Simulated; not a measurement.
# The vacancy V_Sn in SnO2 (P4_2/mnm) at charge −2

How does the lattice of SnO2 (P4_2/mnm) respond to V_Sn at charge −2, and which states lie at the filling edge? The model is a cell of 72 host atoms with 1 Sn taken out.

Calculated with an electronic-structure code; plane-wave PAW DFT, r2SCAN; relaxation and single points of a defect supercell at fixed charge in a uniform background.

**1. Set-up**

The cell holds 71 atoms: 23 Sn and 48 O. Cell: a = 9.516 Å, b = 9.516 Å, c = 9.602 Å, α = 90.0°, β = 90.0°, γ = 90.0°. It derives from SnO2 (space group P4_2/mnm). Nearest the centre at fractional (0.500, 0.500, 0.667): O70 at 2.06 Å, O18 at 2.06 Å, O45 at 2.07 Å, O28 at 2.07 Å, O51 at 2.07 Å, O34 at 2.07 Å, Sn62 at 3.20 Å, Sn56 at 3.20 Å. The cell carries charge −2.

The host's dielectric constants go in as inputs: (4.60, 4.60, 4.91) for the electrons alone, (13.48, 13.48, 10.42) with the ions, from a response run on this crystal (DFPT, PBEsol) at that run's own cell.

The cell's shortest repeat is 9.5 Å.

Spin is on, and the cell's moment is fixed at 2 μB.

**2. Relaxation, r2SCAN**

Each atom starts 0.05 Å or so off its site in a random direction: a symmetric start keeps its symmetry, and would miss off-centre moves and Jahn–Teller distortions. Forces are taken at one point at (¼, ¼, ¼). The cell holds 2 electrons more than the neutral one, with a uniform background that keeps it neutral on the whole. The moment is locked at 2 μB to get this spin state; other moments, where tried, are runs of their own.

Input file qm2_M2.relax/input.yaml:

```yaml
crystal:
  lattice:
    - [9.51550307, 0.0, 0.0]
    - [0.0, 9.51550307, 0.0]
    - [0.0, 0.0, 9.60204439]
  atoms:
    - { symbol: Sn, position: [0.25, 0.25, 0.16666667] }
    - { symbol: Sn, position: [0.0, 0.0, 0.0] }
    - { symbol: O, position: [0.09702862, 0.40297138, 0.16666667] }
    - { symbol: O, position: [0.40297138, 0.09702862, 0.16666667] }
    - { symbol: O, position: [0.15297138, 0.15297138, 0.0] }
    - { symbol: O, position: [0.34702862, 0.34702862, 0.0] }
    - { symbol: Sn, position: [0.25, 0.25, 0.5] }
    - { symbol: Sn, position: [0.0, 0.0, 0.33333333] }
    - { symbol: O, position: [0.09702862, 0.40297138, 0.5] }
    - { symbol: O, position: [0.40297138, 0.09702862, 0.5] }
    - { symbol: O, position: [0.15297138, 0.15297138, 0.33333333] }
    - { symbol: O, position: [0.34702862, 0.34702862, 0.33333333] }
    - { symbol: Sn, position: [0.25, 0.25, 0.83333333] }
    - { symbol: Sn, position: [0.0, 0.0, 0.66666667] }
    - { symbol: O, position: [0.09702862, 0.40297138, 0.83333333] }
    - { symbol: O, position: [0.40297138, 0.09702862, 0.83333333] }
    - { symbol: O, position: [0.15297138, 0.15297138, 0.66666667] }
    - { symbol: O, position: [0.34702862, 0.34702862, 0.66666667] }
    - { symbol: Sn, position: [0.25, 0.75, 0.16666667] }
    - { symbol: Sn, position: [0.0, 0.5, 0.0] }
    - { symbol: O, position: [0.09702862, 0.90297138, 0.16666667] }
    - { symbol: O, position: [0.40297138, 0.59702862, 0.16666667] }
    - { symbol: O, position: [0.15297138, 0.65297138, 0.0] }
    - { symbol: O, position: [0.34702862, 0.84702862, 0.0] }
    - { symbol: Sn, position: [0.25, 0.75, 0.5] }
    - { symbol: Sn, position: [0.0, 0.5, 0.33333333] }
    - { symbol: O, position: [0.09702862, 0.90297138, 0.5] }
    - { symbol: O, position: [0.40297138, 0.59702862, 0.5] }
    - { symbol: O, position: [0.15297138, 0.65297138, 0.33333333] }
    - { symbol: O, position: [0.34702862, 0.84702862, 0.33333333] }
    - { symbol: Sn, position: [0.25, 0.75, 0.83333333] }
    - { symbol: Sn, position: [0.0, 0.5, 0.66666667] }
    - { symbol: O, position: [0.09702862, 0.90297138, 0.83333333] }
    - { symbol: O, position: [0.40297138, 0.59702862, 0.83333333] }
    - { symbol: O, position: [0.15297138, 0.65297138, 0.66666667] }
    - { symbol: O, position: [0.34702862, 0.84702862, 0.66666667] }
    - { symbol: Sn, position: [0.75, 0.25, 0.16666667] }
    - { symbol: Sn, position: [0.5, 0.0, 0.0] }
    - { symbol: O, position: [0.59702862, 0.40297138, 0.16666667] }
    - { symbol: O, position: [0.90297138, 0.09702862, 0.16666667] }
    - { symbol: O, position: [0.65297138, 0.15297138, 0.0] }
    - { symbol: O, position: [0.84702862, 0.34702862, 0.0] }
    - { symbol: Sn, position: [0.75, 0.25, 0.5] }
    - { symbol: Sn, position: [0.5, 0.0, 0.33333333] }
    - { symbol: O, position: [0.59702862, 0.40297138, 0.5] }
    - { symbol: O, position: [0.90297138, 0.09702862, 0.5] }
    - { symbol: O, position: [0.65297138, 0.15297138, 0.33333333] }
    - { symbol: O, position: [0.84702862, 0.34702862, 0.33333333] }
    - { symbol: Sn, position: [0.75, 0.25, 0.83333333] }
    - { symbol: Sn, position: [0.5, 0.0, 0.66666667] }
    - { symbol: O, position: [0.59702862, 0.40297138, 0.83333333] }
    - { symbol: O, position: [0.90297138, 0.09702862, 0.83333333] }
    - { symbol: O, position: [0.65297138, 0.15297138, 0.66666667] }
    - { symbol: O, position: [0.84702862, 0.34702862, 0.66666667] }
    - { symbol: Sn, position: [0.75, 0.75, 0.16666667] }
    - { symbol: Sn, position: [0.5, 0.5, 0.0] }
    - { symbol: O, position: [0.59702862, 0.90297138, 0.16666667] }
    - { symbol: O, position: [0.90297138, 0.59702862, 0.16666667] }
    - { symbol: O, position: [0.65297138, 0.65297138, 0.0] }
    - { symbol: O, position: [0.84702862, 0.84702862, 0.0] }
    - { symbol: Sn, position: [0.75, 0.75, 0.5] }
    - { symbol: Sn, position: [0.5, 0.5, 0.33333333] }
    - { symbol: O, position: [0.59702862, 0.90297138, 0.5] }
    - { symbol: O, position: [0.90297138, 0.59702862, 0.5] }
    - { symbol: O, position: [0.65297138, 0.65297138, 0.33333333] }
    - { symbol: O, position: [0.84702862, 0.84702862, 0.33333333] }
    - { symbol: Sn, position: [0.75, 0.75, 0.83333333] }
    - { symbol: O, position: [0.59702862, 0.90297138, 0.83333333] }
    - { symbol: O, position: [0.90297138, 0.59702862, 0.83333333] }
    - { symbol: O, position: [0.65297138, 0.65297138, 0.66666667] }
    - { symbol: O, position: [0.84702862, 0.84702862, 0.66666667] }
  host:
    repeats: [2, 2, 3]
    atoms:
      - { symbol: Sn, position: [0.5, 0.5, 0.5] }
      - { symbol: Sn, position: [0.0, 0.0, 0.0] }
      - { symbol: O, position: [0.19405723, 0.80594277, 0.5] }
      - { symbol: O, position: [0.80594277, 0.19405723, 0.5] }
      - { symbol: O, position: [0.30594277, 0.30594277, 0.0] }
      - { symbol: O, position: [0.69405723, 0.69405723, 0.0] }
total_charge: -2
basis:
  ecutwfc: 500
  xc_grid: 2
hamiltonian:
  xc: r2scan
  pseudopotentials: { kind: paw, paw: { folder: soft_1 } }
kpoints:
  mp_grid: { grid: [1, 1, 1], shift: [0.25, 0.25, 0.25] }
magnetization:
  spin_polarized: true
  initial_magnetization: 2
  spin_locking: { lock_magnetization: hard }
scf:
  occupations: { method: fixed }
  max_iter: 80
output:
  forces: true
  charged_corrections:
    epsilon: [4.6, 4.6, 4.91]
    static_epsilon: [13.48, 13.48, 10.42]
    defect_position: [0.5, 0.5, 0.666667]
relax:
  f_tol: 0.02
  max_steps: 80
  random_displacement: { amplitude: 0.05, seed: 7227 }
checkpoint:
  write: "../qm2_M2.relax.run"
  compress: false
  write_wavefunctions: true
  write_every: 100000
```

Run with:

```sh
dft run input.yaml --threads 8 --pin off --max-ram 15073MiB --backend cpu --events-out ev --progress --plain --runs-dir out
```

Numbers of over 12 decimals in the logs are rounded to 6 here.

Log:

```text
[... repeated set-up lines and file paths are left out, and long positions are rounded to six places ...]
Warning: This run holds its total moment fixed (magnetization.spin_locking.lock_magnetization: hard) and mixes its density by anderson or broyden (scf.mixing.algorithm, typed or taken by auto). [...]
Engine: dft, aarch64-unknown-linux-gnu
Pseudopotentials: kind: paw
Pseudopotential: Sn, paw, valence charge 14, recommended cutoff 500 eV (meta_gga), soft_1/Sn.paw
Pseudopotential: O, paw, valence charge 6, recommended cutoff 500 eV (meta_gga), soft_1/O.paw
Functional definition: r2SCAN
  parameter k0 = 0.174
  parameter k1 = 0.065
  parameter a1 = 4.9479
  exchange = r2scan_x(k0 = k0, k1 = k1, a1 = a1)
  correlation = r2scan_c
Crystal: 71 atoms, lattice volume = 869.415 Å³
Basis set: ecut = 500 eV, 22119 PW (Γ), exchange–correlation on 144×144×144 points (8 copies of the dense FFT grid, shifted against one another)
Bands: 378, of which v1, the nominal top of the filled ones, is band 306 counted from 1 (305 counted from 0)
Symmetry: 1 space group operations
k-points: 1
Non-local potential: Sn, projectors of the file, l = 0: 2, l = 1: 2, l = 2: 2, l = 3: 1
Non-local potential: O, projectors of the file, l = 0: 2, l = 1: 2, l = 2: 1
PAW form: soft (Blöchl's): semilocal exchange-correlation on the pseudo side does not see the compensation charge
PAW frozen core: Sn, regenerated for the run's functional (the file was generated under x = pbe(κ = 0.804, μ = 0.219515), c = pbe(β = 0.066725))
PAW frozen core: O, regenerated for the run's functional (the file was generated under x = pbe(κ = 0.804, μ = 0.219515), c = pbe(β = 0.066725))
PAW one-centre angular grid: Sn, 590 points (default); XC on 160 Gauss nodes
PAW one-centre angular grid: O, 302 points (default); XC on 160 Gauss nodes
Initial density: superposition of atomic densities (chi_scale 0.1, normalization cell, long waves kept (reshape's long-wave potential 0.44 eV rms))
Starting moments: Σ|m| = 2 μB on 71 of 71 sites
Initial wavefunctions: pseudopotential atomic-orbital guess
Functional: x = r2scan, c = r2scan; τ floored in thin density (d = 2e-4 eV/Å³)
SCF iter   1: F=—  HF=-166158.947743 eV  |F-HF|=—  |Δ(HF+E_count)|=         —  Δρ=4.34e-2 (↑3.84e-2 ↓4.34e-2)  dr2=4.46e1  dr2_τ=1.53e0  dr2_m=1.01e0  M=2.000 μB ∫|m|=2.167 μB  β_m=1.20  ethr=3.10e-3  ⟨swp⟩=4.0  Hψ=2432  notcnv=0  defer=136
preconditioner: auto → Resta (q_TF=auto, 2.573 Å⁻¹)  ε∞=3.3  [insulator: Δε(μ)=0.059 eV  Ē_g=20.760 eV  n_scr=250 (ndim 8)  ℏωp=31.2 eV  f_vac=0.005  ε∞_Penn≈3.3]
spin=Collinear: Resta preconditioning applied to the charge; magnetization (m = ρ↑ − ρ↓) channel mixes plain (no charge-response kernel on spin).
SCF iter   2: F=—  HF=-166157.126536 eV  |F-HF|=—  |Δ(HF+E_count)|=    1.82e0  Δρ=2.63e-2 (↑2.59e-2 ↓2.63e-2)  dr2=1.61e1  dr2_τ=1.52e-1  dr2_m=1.48e-1  M=2.000 μB ∫|m|=2.305 μB  β_m=1.20  ethr=3.10e-3  ⟨swp⟩=2.0  Hψ=1143  notcnv=0  defer=138  κ⁻¹=1.0e0(r=1)
SCF iter   3: F=—  HF=-166158.213001 eV  |F-HF|=—  |Δ(HF+E_count)|=    1.09e0  Δρ=2.18e-2 (↑1.56e-2 ↓2.18e-2)  dr2=7.85e0  dr2_τ=1.00e-1  dr2_m=4.21e-1  M=2.000 μB ∫|m|=2.378 μB  β_m=1.20  ethr=2.63e-3  ⟨swp⟩=2.5  Hψ=913  notcnv=0  defer=138  κ⁻¹=1.9e-1(r=2)
SCF iter   4: F=—  HF=-166158.287766 eV  |F-HF|=—  |Δ(HF+E_count)|=   7.48e-2  Δρ=1.30e-2 (↑1.25e-2 ↓1.30e-2)  dr2=3.17e0  dr2_τ=4.98e-2  dr2_m=7.10e-2  M=2.000 μB ∫|m|=2.324 μB  β_m=1.20  ethr=1.28e-3  ⟨swp⟩=2.0  Hψ=1026  notcnv=0  defer=139  κ⁻¹=1.4e-1(r=3)
SCF iter   5: F=—  HF=-166158.861279 eV  |F-HF|=—  |Δ(HF+E_count)|=   5.74e-1  Δρ=2.12e-2 (↑7.08e-3 ↓2.12e-2)  dr2=5.28e0  dr2_τ=1.20e-1  dr2_m=8.59e-1  M=2.000 μB ∫|m|=2.394 μB  β_m=1.20  ethr=5.18e-4  ⟨swp⟩=2.0  Hψ=1020  notcnv=0  defer=140  κ⁻¹=4.2e-2(r=4)
SCF iter   6: F=—  HF=-166158.881920 eV  |F-HF|=—  |Δ(HF+E_count)|=   2.06e-2  Δρ=1.18e-2 (↑5.57e-3 ↓1.18e-2)  dr2=1.85e0  dr2_τ=3.47e-2  dr2_m=2.06e-1  M=2.000 μB ∫|m|=2.335 μB  β_m=1.20  ethr=5.18e-4  ⟨swp⟩=2.0  Hψ=938  notcnv=0  defer=140  κ⁻¹=6.3e-3(r=5)
SCF iter   7: F=—  HF=-166158.885953 eV  |F-HF|=—  |Δ(HF+E_count)|=   4.03e-3  Δρ=7.87e-3 (↑3.43e-3 ↓7.87e-3)  dr2=7.10e-1  dr2_τ=1.92e-2  dr2_m=1.19e-1  M=2.000 μB ∫|m|=2.343 μB  β_m=1.20  ethr=3.02e-4  ⟨swp⟩=2.0  Hψ=1120  notcnv=0  defer=140  κ⁻¹=5.3e-3(r=6)
SCF iter   8: F=—  HF=-166158.961877 eV  |F-HF|=—  |Δ(HF+E_count)|=   7.59e-2  Δρ=1.29e-2 (↑2.16e-3 ↓1.29e-2)  dr2=1.85e0  dr2_τ=3.83e-2  dr2_m=3.32e-1  M=2.000 μB ∫|m|=2.355 μB  β_m=1.20  ethr=1.16e-4  ⟨swp⟩=2.0  Hψ=922  notcnv=0  defer=140  κ⁻¹=4.2e-3(r=7)
SCF iter   9: F=—  HF=-166158.962983 eV  |F-HF|=—  |Δ(HF+E_count)|=   1.11e-3  Δρ=1.01e-2 (↑1.51e-3 ↓1.01e-2)  dr2=1.18e0  dr2_τ=2.30e-2  dr2_m=1.96e-1  M=2.000 μB ∫|m|=2.347 μB  β_m=1.20  ethr=1.16e-4  ⟨swp⟩=2.0  Hψ=783  notcnv=0  defer=140  κ⁻¹=1.4e-3(r=8)
SCF iter  10: F=—  HF=-166158.943346 eV  |F-HF|=—  |Δ(HF+E_count)|=   1.96e-2  Δρ=2.98e-3 (↑9.98e-4 ↓2.98e-3)  dr2=1.22e-1  dr2_τ=2.11e-3  dr2_m=1.50e-2  M=2.000 μB ∫|m|=2.328 μB  β_m=1.20  ethr=1.16e-4  ⟨swp⟩=2.0  Hψ=1037  notcnv=0  defer=140  κ⁻¹=6.0e-4(r=8)
[...]
relax step   8: F+E_penalty+E_count = -166161.15872373 eV  Δ(F+E_penalty+E_count) = -2.083e-3 eV  max|allowed force component| = 1.496e-2 eV/Å  Δτ_max = 0.0076 Å  (17 SCF iters, accepted)
NSCF: frozen V_eff on 1 k-points
the band table was solved once a step of the walk had ended and its energy, with any forces and stress, was formed, with the checks that follow a solve (3288 applications of the Hamiltonian). They found nothing against the state; [...]
iter 1 solved again at ethr=1.00e-12 eV; its pass at ethr=3.10e-3 eV (dr2=4.14e-9 eV) is discarded
SCF iter   1: F=—  HF=-166161.158724 eV  |F-HF|=—  |Δ(HF+E_count)|=         —  Δρ=5.37e-7 (↑1.85e-7 ↓5.37e-7)  dr2=3.97e-9  dr2_τ=7.70e-11  dr2_m=5.33e-10  M=2.000 μB ∫|m|=2.309 μB  β_m=1.20  ethr=1.00e-12  ⟨swp⟩=2.0  Hψ=2698  notcnv=0
SCF iter   2: F=-166161.158724 eV  HF=-166161.158724 eV  |F-HF|=8.73e-11  |Δ(HF+E_count)|=  2.91e-11  Δρ=1.84e-7 (↑1.75e-7 ↓1.84e-7)  dr2=6.86e-10  dr2_τ=2.14e-11  dr2_m=9.02e-11  M=2.000 μB ∫|m|=2.309 μB  ethr=1.00e-12  ⟨swp⟩=2.0  Hψ=1267  notcnv=0
SCF 9 converged in 2 iterations: F = -166161.158724 eV  dr2 = 6.86e-10
NSCF: frozen V_eff on 1 k-points
the band table was solved once a step of the walk had ended and its energy, with any forces and stress, was formed, with the checks that follow a solve (2446 applications of the Hamiltonian). They found nothing against the state; [...]
SCF converged after 2 iterations
Stability not checked: this state was not tested for a lower state beside it, because the mixer in use, unlike msr1, does not test its closes by its own steps (another_mixer; see scf.mixing.algorithm and scf.lower_state_search)
Magnetization: 2.0000 μB (307.0000 up, 305.0000 down)
Absolute magnetization: 2.3144 μB (∫|ρ↑−ρ↓|, with the PAW one-centre terms)
Spin contamination: 0.0134 ħ² per cell (⟨S²⟩ above its minimum at these occupations)
Per-site moments (μB) at R_I (Å): [(-0.000425633, 0.844785), (-6.761919646316085e-5, 0.849764), (0.00309634, 0.849056), [... 68 left out ...]
Free energy (F): -166161.158724 eV
Harris-Foulkes:  -166161.158724 eV  (|F-HF|=8.73e-11)
Internal energy: -166161.158724 eV  (E = F + TS)
E sigma→0 (E₀):  -166161.158724 eV
Fermi energy:    8.640837 (↑ 8.311518, ↓ 8.640837) eV
--- Per-component energies (eV) ---
  E_band       = -2125.915894
  E_kinetic    = 12103.328495
  E_local      = -39095.413337  (includes V_loc(G=0)·N_el)
  E_nonlocal   = 5837.572775
  E_hartree    = 17726.267937
  E_xc         = -6054.563276
  E_vxc        = -6849.364030  (∫ρ·V_xc dr)
  E_paw        = -109121.402663  (= ΣΔE_a)
  E_vpaw       = -10005.933772  (= ΣTr[D̂ρ^β])
  E_aug_tail   = 0.014809  (compensation charges beyond the density's cutoff)
  E_vtau       = 431.343227  (kinetic-family band-sum trace: ∫τ·v_τ [+ j·A + Jᵃ·Aᵃ] dr)
  E_ewald      = -47572.342676
  E_core_change = 15.379213  (= ΣΔE_core)
  E_smearing   = -0.000000  (= −TS)
  E_closure    = 0.000000  (closes the sum)
  E_deformation_potential = -34.299188  (in the stress; not in F)
  Σ components = -166161.158724   (vs F -166161.158724, Δ=0.00e0)
--- Forces (eV/Å), atoms counted from 1 ---
  atom   1  Sn    -0.00183866     0.00182150    -0.00146339
  atom   2  Sn     0.00156800     0.00404347    -0.00376265
  [... 15 atoms left out ...]
  atom  18  O     -0.01058282    -0.01110258    -0.00290237
  [... 9 atoms left out ...]
  atom  28  O      0.00018259     0.00147680    -0.00015111
  [... 5 atoms left out ...]
  atom  34  O      0.00300042     0.00256950    -0.00262914
  atom  35  O      0.00085454    -0.00163731    -0.00400221
  [... 9 atoms left out ...]
  atom  45  O     -0.00128322     0.00324333    -0.00061247
  [... 5 atoms left out ...]
  atom  51  O     -0.00005216     0.00349545    -0.00025582
  [... 1 atom left out ...]
  atom  53  O     -0.00380450    -0.00389986    -0.00465894
  [... 2 atoms left out ...]
  atom  56  Sn     0.00441428    -0.00577134    -0.00695754
  [... 5 atoms left out ...]
  atom  62  Sn    -0.00293290    -0.00364002    -0.00901433
  [... 7 atoms left out ...]
  atom  70  O     -0.00141861     0.00050256     0.00485684
  [... 1 atom left out ...]
  max |Σ_I F_I| component: 2.25e-4 eV/Å
--- Charged-cell corrections in eV (Makov–Payne, q = -2.000 e, ε = [13.480, 13.480, 10.420]) ---
  F (periodic)     = -166161.158724  (uncorrected; the corrections below are reported, never added to it)
  E_corr1          = +0.687518  (monopole, q²α_M/2ε̄L, of the cell on which ε is isotropic)
  F Makov-Payne    = -166160.471206  (F + E_corr1; no measured alignment; for a localised charge, not one spread in a band: unchecked)
  no potential alignment in this run, which stands beside a crystal: run the host's input off dft write-host-input, and read the two finished runs by dft place-levels (neither reads a slab, a wire or a sheet, whose cell leaves a vacuum)
--- Band table (eV) ---
  k-point 0 ↑: bands = ["-13.3801", "-13.3260", "-13.2312", "-13.1989", [... 370 left out ...] "20.4432", "20.4946", "20.5730", "20.6142"]
  k-point 0 ↓: bands = ["-13.3777", "-13.3219", "-13.2271", "-13.1938", [... 370 left out ...] "20.4585", "20.5264", "20.5866", "20.6242"]
--- Relaxed structure (8 steps of the walk, 6 accepted, 0 SCFs on fresh bases) ---
  F+E_penalty+E_count = -166161.15872373 eV   max|allowed force component| = 1.496e-2 eV/Å
  atoms:
    - { symbol: Sn, position: [0.249250, 0.249343, 0.166136] }
    - { symbol: Sn, position: [0.000616, 0.000568, -0.000450] }
    [... 15 atoms left out ...]
    - { symbol: O, position: [0.346882, 0.346942, 0.663170] }
    [... 9 atoms left out ...]
    - { symbol: O, position: [0.400151, 0.605339, 0.487267] }
    [... 5 atoms left out ...]
    - { symbol: O, position: [0.393685, 0.598748, 0.846813] }
    - { symbol: O, position: [0.148103, 0.656595, 0.666788] }
    [... 9 atoms left out ...]
    - { symbol: O, position: [0.605265, 0.400248, 0.487279] }
    [... 5 atoms left out ...]
    - { symbol: O, position: [0.598621, 0.393654, 0.846977] }
    [... 1 atom left out ...]
    - { symbol: O, position: [0.656478, 0.148256, 0.666791] }
    [... 2 atoms left out ...]
    - { symbol: Sn, position: [0.500265, 0.500834, -0.004107] }
    [... 5 atoms left out ...]
    - { symbol: Sn, position: [0.499342, 0.499253, 0.338556] }
    [... 7 atoms left out ...]
    - { symbol: O, position: [0.653494, 0.653651, 0.670139] }
    [... 1 atom left out ...]
```

Wall time 6.3 min (8 threads of Arm Neoverse V2, shared host); peak memory 4.9 GiB.

The steps of the relaxation:

```csv
step,energy less that of the first step (eV),largest force component (eV/Å)
1,0.0000,4.3557
2,-1.8565,0.7934
3,-2.1495,0.2822
4,-2.0297,0.2999
5,-2.2018,0.0850
6,-2.1275,0.2984
7,-2.2040,0.0518
8,-2.2061,0.0150
```

Relaxation steps 4, 6 were tried and not accepted.

The atoms that moved most (Å, from the sites as typed, ahead of the random displacement):

```csv
atom,dx,dy,dz,length
O51,0.016,-0.089,0.131,0.159
O34,-0.087,0.016,0.129,0.157
O45,0.079,-0.026,-0.123,0.148
O28,-0.026,0.079,-0.123,0.148
O29,-0.063,0.042,-0.021,0.078
O47,0.042,-0.062,-0.022,0.078
O42,0.061,-0.040,0.018,0.075
O24,-0.040,0.061,0.019,0.075
```

The largest force component ends at 0.0150 eV/Å, within the tolerance of 0.02 eV/Å. The energy fell by 2.21 eV, counted from the randomly displaced start.

Neighbours of the ideal centre at the end:

```csv
atom,distance (Å)
O18,2.060
O70,2.067
O45,2.207
O28,2.208
O34,2.213
O51,2.214
Sn62,3.151
Sn56,3.161
```

(Continued in part 2 of 2.)

[Logs are printed without paths, hosts, clocks, repeated set-up lines and the standing remarks that a program may print on its own settings, such as how far it seeks lower states.]

[Hosts, paths, dates, database ids (printed as entryN), source tags and the programs' standing remarks are cut or masked in the printed files.]

[A defect's name tells the site on which it was built; relaxed atoms can leave that site.]

[For some hosts the program warned that the k-mesh of the response run may be too coarse for force constants and the static dielectric constant; such warnings are not shown here.]
